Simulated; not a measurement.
# The complex B_Si-H in Si (Fd-3m) at charge 0, part 2 of 2

How does the lattice of Si (Fd-3m) respond to B_Si-H at charge 0, and which states lie at the filling edge? The model is a cell of 64 host atoms with 1 B put on a site of the host and 1 H added.

Plane-wave PAW DFT, r2SCAN; relaxation and single points of a defect supercell.

So far. Step 2 (Geometry, r2SCAN): Neighbours of the added atoms: H65: B57 1.34, Si16 1.60, Si61 2.71 Å.

**3. Levels and charges at this geometry**

Level of this step: plane-wave PAW DFT, r2SCAN; single point of a neutral defect supercell on the structure relaxed with r2SCAN.

Defect states can disperse in a cell of this size, so the energy is taken again at a 2×2×2 shifted mesh, on the relaxed structure. This run also reports how far each state near the gap is spread.

The sampling is now a 2×2×2 shifted mesh.

The input, q0.point/input.yaml:

```yaml
crystal:
  checkpoint: "../q0.relax_smeared.run"
  host: checkpoint
basis:
  ecutwfc: 500
  xc_grid: 2
hamiltonian:
  xc: r2scan
kpoints:
  mp_grid: { grid: [2, 2, 2], shift: [0.5, 0.5, 0.5] }
scf:
  occupations: { method: fermi_dirac, width: 0.01 }
  max_iter: 100
output:
  forces: true
  eigenvalues: true
  charged_corrections:
    epsilon: 13.23
    static_epsilon: 13.23
    defect_position: [0.5, 0.5, 0.5]
  eigenstates: { localisation: true }
  populations: true
  band_densities: [{ bands: [v1, v1] }, { bands: [c1, c1] }]
  write_density: true
  write_potential: true
  volumetric_format: npy
  elf: true
checkpoint:
  read: "../q0.relax_smeared.run"
  write: "../q0.point.run"
  compress: false
  write_wavefunctions: false
  write_every: 100000
```

Started as:

```sh
$ dft run input.yaml --threads 4 --pin off --max-ram 8478MiB --backend cpu --events-out ev --progress --plain --runs-dir out
```

Numbers of over 12 decimals in the logs are rounded to 6 here.

The program printed:

```text
[...]
crystal.checkpoint: the structure is that of <dir>, a `relax` run, at its step 8: its result, under r2scan at a charge of 0 e; 65 atoms read, 0 with a starting moment; crystal.structure_sha256 for this input is
[...]
Crystal: 65 atoms, lattice volume = 1290.932 Å³
Basis set: ecut = 500 eV, 32795 PW (Γ), exchange–correlation on 160×160×160 points (8 copies of the dense FFT grid, shifted against one another)
Bands: 193, of which v1, the nominal top of the filled ones, is band 128 counted from 1 (127 counted from 0)
Symmetry: 1 space group operations
[...]
k-points: 4 of 8 (time reversal used)
[...]
SCF iter   7: F=-40432.439828 eV  HF=-40432.439828 eV  |F-HF|=2.50e-9  |Δ(HF+E_count)|=   1.78e-9  Δρ=5.70e-7  dr2=8.51e-9  dr2_τ=1.16e-10  ethr=3.91e-11  ⟨swp⟩=20.5  Hψ=6354  notcnv=0
SCF 1 converged in 7 iterations: F = -40432.439828 eV  dr2 = 8.51e-9
[...]
SCF converged after 7 iterations
Free energy (F): -40432.439828 eV
[...]
Internal energy: -40432.439828 eV  (E = F + TS)
E sigma→0 (E₀):  -40432.439828 eV
Fermi energy:    6.319226 eV
[...]
--- Forces (eV/Å), atoms counted from 1 ---
  atom   1  Si     0.00874543     0.00801344    -0.00920069
  atom   2  Si    -0.00486480     0.00388282    -0.00075990
  [... 13 atoms left out ...]
  atom  16  Si    -0.06225999    -0.06235487     0.05968419
  [... 6 atoms left out ...]
  atom  23  Si     0.02760110    -0.02092672     0.02095002
  [... 10 atoms left out ...]
  atom  34  Si     0.01896116    -0.00325338    -0.00443229
  [... 3 atoms left out ...]
  atom  38  Si    -0.02131032     0.02790883     0.02151685
  [... 5 atoms left out ...]
  atom  44  Si     0.00526533    -0.00399960    -0.02059984
  [... 12 atoms left out ...]
  atom  57  B      0.00228794     0.00341273    -0.00361341
  atom  58  Si     0.01996520     0.00434992     0.00272741
  atom  59  Si     0.00409077     0.02002740     0.00337767
  [... 1 atom left out ...]
  atom  61  Si    -0.02095314    -0.02175057    -0.02786855
  [... 3 atoms left out ...]
  atom  65  H      0.07293596     0.07337513    -0.07518642
  max |Σ_I F_I| component: 3.48e-3 eV/Å
--- Band table (eV) ---
[...]
[... further k-points left out ...]
--- Löwdin populations: 65 sites ---
  site symbol       q [e]
     0     Si      3.9604
     1     Si      3.9606
  [... 13 atoms left out ...]
    15     Si      3.7147
  [... 6 atoms left out ...]
    22     Si      3.8059
  [... 10 atoms left out ...]
    33     Si      3.9701
  [... 3 atoms left out ...]
    37     Si      3.8058
  [... 5 atoms left out ...]
    43     Si      3.9701
  [... 12 atoms left out ...]
    56      B      3.5762
    57     Si      3.9701
    58     Si      3.9701
  [... 1 atom left out ...]
    60     Si      3.8056
  [... 3 atoms left out ...]
    64      H      1.0098
  spilling = 0.009834 (of n_electrons = 256.000000)
--- Band densities, each state counted as filled ---
  window                                       electrons  max residual (eV)  cut levels
  bands: [v1, v1]                               2.000000             2.5e-9           1
  bands: [c1, c1]                               2.000000             1.8e-4           0
```

Elapsed: 43 s, on 4 threads of Intel Xeon 6975P-C (Granite Rapids), shared host; peak memory 6.2 GiB.

Under r2SCAN at a 2×2×2 shifted mesh the largest force component on this structure is 0.08 eV/Å.

From eigenstates.tsv, first k-point; energies on the run's zero. The participation number counts the atoms that a state is spread over, of 65; bands count from 0.

| spin | band | energy (eV) | occupation | participation | largest share on | share |
| --- | --- | --- | --- | --- | --- | --- |
| both | 122 | 4.867 | 2.00 | 58.6 | Si4 | 0.03 |
| both | 123 | 5.162 | 2.00 | 52.6 | Si1 | 0.04 |
| both | 124 | 5.195 | 2.00 | 61.4 | Si18 | 0.02 |
| both | 125 | 5.222 | 2.00 | 56.5 | Si28 | 0.02 |
| both | 126 | 5.693 | 2.00 | 62.9 | Si8 | 0.02 |
| both | 127 | 5.705 | 2.00 | 62.8 | Si58 | 0.02 |
| both | 128 | 6.926 | 0.00 | 27.9 | Si16 | 0.12 |
| both | 129 | 7.115 | 0.00 | 63.8 | Si27 | 0.02 |
| both | 130 | 7.171 | 0.00 | 63.0 | Si22 | 0.02 |
| both | 131 | 7.391 | 0.00 | 55.8 | Si16 | 0.05 |
| both | 132 | 7.599 | 0.00 | 63.7 | Si24 | 0.02 |

Under r2SCAN at the first k-point of a 2×2×2 shifted mesh, the highest filled state is spread over 63 of 65 atoms, and the lowest empty one, 1.22 eV above it, is spread over 28 of 65 atoms.

Valence electrons by atom (Löwdin), nearest atoms first, with the excess over far atoms of the same element, which can also hold differences between inequivalent host sites (the log counts sites from 0):

| atom | distance from the centre (Å) | electrons | excess |
| --- | --- | --- | --- |
| B57 | 0.32 | 3.576 | - |
| H65 | 1.02 | 1.010 | - |
| Si38 | 2.17 | 3.806 | -0.155 |
| Si61 | 2.17 | 3.806 | -0.155 |
| Si23 | 2.18 | 3.806 | -0.155 |
| Si16 | 2.62 | 3.715 | -0.246 |
| Si59 | 3.78 | 3.970 | 0.010 |
| Si44 | 3.78 | 3.970 | 0.010 |

Smooth density of the highest filled band in the ac plane at fractional y = 0.500, through the centre, with atoms of Si and B within 0.45 Å of it.

Ten steps, logarithmic in the rise over the least value, from '0' (0.01 × 1e-3 Å⁻³) to '9' (8.14 × 1e-3 Å⁻³), each cell a mean:
```
6776531000357886787653100246887
7777542122357888888753112346787
6666532455556777777643345556676
4444323577765544455433567765544
1222334578865311222344578875321
0013566557764200013567566775310
0024688656654200024688767876420
2234688766654200125789877876521
5555666655543112345678766776423
7877544433321135666665544554335
7887632111112346887643212223445
6787531000024566898641000135665
6787542000135789998642000246887
7887642233346789998753122346888
6776533466666666777643355656677
4555324688876543455433578876544
1223345689876421122334578886421
0013566567775310012566657876410
0024678767765310013678767776420
2234677778875322234678877776421
5555566667765334565667766765433
7777543345543346787654444544335
7887531112223456888642112223345
5776531000245665687642000135665
```
Columns run along a (10.9 Å), rows up along c (10.9 Å). Atoms in or near the plane, at fractional coordinates: Si at (0.00, 0.00), Si at (0.25, 0.25), Si at (0.00, 0.50), Si at (0.25, 0.75), Si at (0.50, 0.00), Si at (0.75, 0.25), B at (0.52, 0.48), Si at (0.75, 0.74).

Smooth density of the lowest empty band in the ac plane at fractional y = 0.500, through the centre, with atoms of Si and B within 0.45 Å of it.

Values in units of 1e-2 Å⁻³, 13 rows by 16 columns, each cell a mean:
```
0.4 0.3 0.1 0.1 0.1 0.0 0.1 0.2 0.2 0.2 0.1 0.1 0.1 0.1 0.1 0.3
0.1 0.3 0.6 0.6 0.2 0.1 0.1 0.0 0.1 0.1 0.2 0.2 0.1 0.1 0.1 0.1
0.1 0.3 0.8 0.7 0.2 0.1 0.1 0.0 0.1 0.1 0.2 0.2 0.1 0.1 0.0 0.0
0.1 0.1 0.2 0.1 0.2 0.4 0.3 0.2 0.1 0.1 0.1 0.1 0.1 0.1 0.1 0.0
0.1 0.1 0.1 0.1 0.3 0.8 0.6 0.2 0.2 0.1 0.1 0.1 0.1 0.1 0.1 0.0
0.2 0.1 0.0 0.1 0.2 0.4 0.3 2.7 3.1 0.5 0.0 0.1 0.1 0.1 0.0 0.1
0.1 0.1 0.0 0.1 0.1 0.1 0.9 6.3 4.6 0.5 0.2 0.1 0.1 0.0 0.1 0.1
0.1 0.2 0.1 0.1 0.1 0.1 0.3 0.6 0.6 1.1 0.7 0.2 0.1 0.1 0.1 0.1
0.1 0.1 0.2 0.3 0.2 0.1 0.1 0.1 0.3 0.5 0.4 0.1 0.1 0.1 0.0 0.0
0.1 0.1 0.2 0.1 0.1 0.1 0.1 0.1 0.1 0.1 0.1 0.1 0.1 0.1 0.1 0.1
0.1 0.1 0.1 0.1 0.1 0.1 0.1 0.1 0.0 0.1 0.1 0.1 0.1 0.2 0.2 0.1
0.1 0.1 0.1 0.0 0.1 0.1 0.1 0.1 0.1 0.1 0.0 0.1 0.1 0.3 0.3 0.1
0.2 0.3 0.0 0.0 0.0 0.0 0.1 0.1 0.1 0.1 0.0 0.0 0.1 0.1 0.1 0.1
```
Columns run along a (10.9 Å), rows up along c (10.9 Å). Atoms in or near the plane, at fractional coordinates: Si at (0.00, 0.00), Si at (0.25, 0.25), Si at (0.00, 0.50), Si at (0.25, 0.75), Si at (0.50, 0.00), Si at (0.75, 0.25), B at (0.52, 0.48), Si at (0.75, 0.74).

Valence density in the ac plane at fractional y = 0.500, through the centre, with atoms of Si and B within 0.45 Å of it. It is the smooth field of the valence electrons, not physical close to the nuclei.

Ten even steps from '_' (0.02 e/Å³) to '@' (0.69 e/Å³), each cell a mean:
```
::==++--..____________..--++==::--++==::..__________..::==++--
==++==--....________....::==++==++++--::..__________..::--==++
::::::::::::..........::::::::::--::::::::............::::::::
........::--======----::..............::::----------::::......
______..--==++====++==::..__________..::--++++==++==--....____
______..--++--....====::..____________::==++::..--++--..______
______..::====::::++==::..____________::==++--..--++--..______
______..::==++++====--::..__________..::--++++==++==--::..____
......::::::::::::::........______....::::----------::::::....
==----::......________....::--::::::::::..............::----==
==++++--..______________::++******++==::..__________..::==++==
..--++--..______________::==##%%##%%++--..__________..::====::
::==++--..______________::==##%%##@@**--..__________..::==++--
++++==--....__________..::--++##%%%%++--::..________..::--==++
::::::::::::........::::::::----====----::::::........::::::::
........::--========--::::..........::::--========--::::......
______..::==++====++++--..__________..::==++++====++--::..____
______..::====....--++--..____________::==++::..::++==::______
______..::====--::==++--..____________::--++--::--++--::______
______..::--======++==::....________..::--==++==++==--::..____
........::::::::::::::::::............::::::::::::::::::::....
====--::......____....::::--======----::..............::----==
==++==--..____________..--++++====++==::..__________..::==++==
..--++--..____________..--++--....====::..__________..::====..
```
Columns run along a (10.9 Å), rows up along c (10.9 Å). Atoms in or near the plane, at fractional coordinates: Si at (0.00, 0.00), Si at (0.25, 0.25), Si at (0.00, 0.50), Si at (0.25, 0.75), Si at (0.50, 0.00), Si at (0.75, 0.25), B at (0.52, 0.48), Si at (0.75, 0.74).

**4. A variation**

A result that moves with a numerical setting isn't converged in it, so settings are changed against the first run's last step.

The input, q0.try0/input.yaml:

```yaml
crystal:
  lattice:
    - [10.88849286, 0.0, 0.0]
    - [0.0, 10.88849286, 0.0]
    - [0.0, 0.0, 10.88849286]
  atoms:
    - { symbol: Si, position: [-0.00025359, 0.000353, -0.00035315] }
    - { symbol: Si, position: [-0.00022271, 0.25088311, 0.2499895] }
[... 13 atom lines left out ...]
    - { symbol: Si, position: [0.36067415, 0.36125929, 0.6387685] }
[... 2 atom lines left out ...]
    - { symbol: Si, position: [0.25494031, 0.50174664, 0.25331651] }
[... 3 atom lines left out ...]
    - { symbol: Si, position: [0.389009, 0.61747176, 0.38254186] }
[... 4 atom lines left out ...]
    - { symbol: Si, position: [0.25494904, 0.74668381, 0.49828506] }
[... 5 atom lines left out ...]
    - { symbol: Si, position: [0.50116368, 0.25554228, 0.25330426] }
[... 3 atom lines left out ...]
    - { symbol: Si, position: [0.61691133, 0.3896058, 0.38251079] }
[... 5 atom lines left out ...]
    - { symbol: Si, position: [0.74608499, 0.25554517, 0.49828444] }
[... 12 atom lines left out ...]
    - { symbol: B, position: [0.51681736, 0.5173837, 0.48267272] }
    - { symbol: Si, position: [0.50115157, 0.74667876, 0.74445181] }
    - { symbol: Si, position: [0.74608937, 0.50173973, 0.7444464] }
[... 1 atom line left out ...]
    - { symbol: Si, position: [0.61699723, 0.61758988, 0.61036243] }
[... 3 atom lines left out ...]
    - { symbol: H, position: [0.44586426, 0.44626908, 0.55444301] }
  host:
    repeats: [2, 2, 2]
    atoms:
      - { symbol: Si, position: [0.0, 0.0, 0.0] }
      - { symbol: Si, position: [0.0, 0.5, 0.5] }
      # ... 6 more atoms of the perfect host
basis:
  ecutwfc: "18.4 Ry"
  xc_grid: 2
hamiltonian:
  xc: r2scan
kpoints:
  mp_grid: { grid: [1, 1, 1] }
scf:
  occupations: { method: fermi_dirac, width: 0.01 }
  initial_density: { chi_scale: 0.1 }
  max_iter: 100
output:
  forces: true
  eigenvalues: true
  charged_corrections:
    epsilon: 13.23
    static_epsilon: 13.23
    defect_position: [0.5, 0.5, 0.5]
```

The program printed:

```text
[...]
Warning: basis.ecutwfc = 250.344753 eV is below the records' recommended 500 eV, and the density's cutoff is lower with it unless basis.ecutrho_ratio is high enough to keep the records' density cutoff: compare with a run at a higher cutoff
[...]
Crystal: 65 atoms, lattice volume = 1290.932 Å³
Basis set: ecut = 250.344753 eV, 11633 PW (Γ), exchange–correlation on 120×120×120 points (8 copies of the dense FFT grid, shifted against one another)
Bands: 193, of which v1, the nominal top of the filled ones, is band 128 counted from 1 (127 counted from 0)
Symmetry: 1 space group operations
[...]
k-points: 1
[...]
SCF iter   1: F=—  HF=-40421.013734 eV  |F-HF|=—  |Δ(HF+E_count)|=         —  Δρ=4.86e-2  dr2=2.82e1  dr2_τ=5.81e-1  ethr=3.10e-3  ⟨swp⟩=6.0  Hψ=875  notcnv=0  defer=26
[...]
SCF iter   3: F=—  HF=-40421.432842 eV  |F-HF|=—  |Δ(HF+E_count)|=   5.76e-1  Δρ=2.74e-3  dr2=1.71e-1  dr2_τ=1.32e-2  ethr=3.10e-3  ⟨swp⟩=3.0  Hψ=270  notcnv=0  defer=13
automatic band count: iteration 3 solves 148 bands in place of 193: the levels show a gap, and the empty bands left out lie too high to hold charge; the band table lists the bands solved (type scf.n_extra_bands for more)
SCF iter   4: F=—  HF=-40421.451332 eV  |F-HF|=—  |Δ(HF+E_count)|=   1.85e-2  Δρ=1.21e-3  dr2=1.73e-2  dr2_τ=2.80e-4  ethr=6.67e-5  ⟨swp⟩=3.0  Hψ=276  notcnv=0  defer=13
[...]
SCF iter   8: F=-40421.462188 eV  HF=-40421.462188 eV  |F-HF|=2.73e-8  |Δ(HF+E_count)|=   7.25e-7  Δρ=1.88e-6  dr2=8.74e-8  dr2_τ=1.44e-9  ethr=3.91e-11  ⟨swp⟩=14.0  Hψ=777  notcnv=0
SCF 1 converged in 8 iterations: F = -40421.462188 eV  dr2 = 8.74e-8
[...]
SCF converged after 8 iterations
Free energy (F): -40421.462188 eV
[...]
Internal energy: -40421.462188 eV  (E = F + TS)
E sigma→0 (E₀):  -40421.462188 eV
Fermi energy:    6.384345 eV
[...]
--- Forces (eV/Å), atoms counted from 1 ---
  atom   1  Si     0.00248110    -0.00053872    -0.00057700
  atom   2  Si     0.00042683    -0.00148548    -0.00008262
  [... 13 atoms left out ...]
  atom  16  Si    -0.03542617    -0.03518385     0.03303818
  [... 6 atoms left out ...]
  atom  23  Si    -0.00228548    -0.00491744     0.00468581
  [... 10 atoms left out ...]
  atom  34  Si     0.00680381     0.00454315     0.00093781
  [... 3 atoms left out ...]
  atom  38  Si    -0.00345389    -0.00157606     0.00552429
  [... 5 atoms left out ...]
  atom  44  Si    -0.00212245     0.00386731    -0.00768575
  [... 12 atoms left out ...]
  atom  57  B      0.05022280     0.05047811    -0.05050314
  atom  58  Si     0.00797571    -0.00115756    -0.00546408
  atom  59  Si    -0.00343070     0.00726518    -0.00460729
  [... 1 atom left out ...]
  atom  61  Si    -0.00361232    -0.00657116     0.00128557
  [... 3 atoms left out ...]
  atom  65  H     -0.01288412    -0.01283496     0.01257003
  max |Σ_I F_I| component: 3.72e-2 eV/Å
--- Band table (eV) ---
[...]
```

Wall time 3 s (4 threads); peak memory 0.87 GiB; 11 s of CPU time.

The run converged with other settings, drawn as a test and not checked for convergence; the results below rest on the first set.

What was changed: basis.ecutwfc = "18.4 Ry" (was 500) and scf.initial_density.chi_scale = 0.1.

Its energy stands 4.581 eV above that of the sound run.

**5. Results**

```yaml
charge: 0
total_moment: none, the run has no spin polarisation
energy_gained_in_the_first_finished_relaxation_of_this_state_as_set_up: 4.11 eV, from the start as set up
largest_displacement_from_the_places_given_at_the_start: 0.32 Å
atoms_nearest_to_the_centre: B 0.32, H 1.02, Si 2.17, Si 2.17, Si 2.18, Si 2.62 Å
highest_filled_state_at_the_first_k_point: spread over 63 of 65 atoms
lowest_empty_state_at_the_first_k_point: 1.22 eV above it, spread over 28 of 65 atoms
```

At charge 0 the cell relaxes by 4.11 eV from its start (a figure that depends in part on that start) in its first finished relaxation; after the last one (r2SCAN) atoms stand up to 0.32 Å from the places given at the start; at the first k-point the highest filled state is spread over 63 of 65 atoms and the lowest empty one lies 1.22 eV above it. place-levels (r2SCAN) holds charge 0 at 0 μB (lowest) and 2 μB (1.17 eV over the lowest). The energy fell by 4.114 eV from the randomly displaced start; against the sites as typed, B57 ends farthest off, by 0.32 Å, once the mean shift is taken out. Limits: r2SCAN makes the gap too small and tends to spread out bound carriers.

[Logs are printed without paths, hosts, clocks, repeated set-up lines and the standing remarks that a program may print on its own settings, such as how far it seeks lower states.]

[Hosts, paths, dates, database ids (printed as entryN), source tags and the programs' standing remarks are cut or masked in the printed files.]

[A defect's name tells the site on which it was built; relaxed atoms can leave that site.]

[For some hosts the program warned that the k-mesh of the response run may be too coarse for force constants and the static dielectric constant; such warnings are not shown here.]
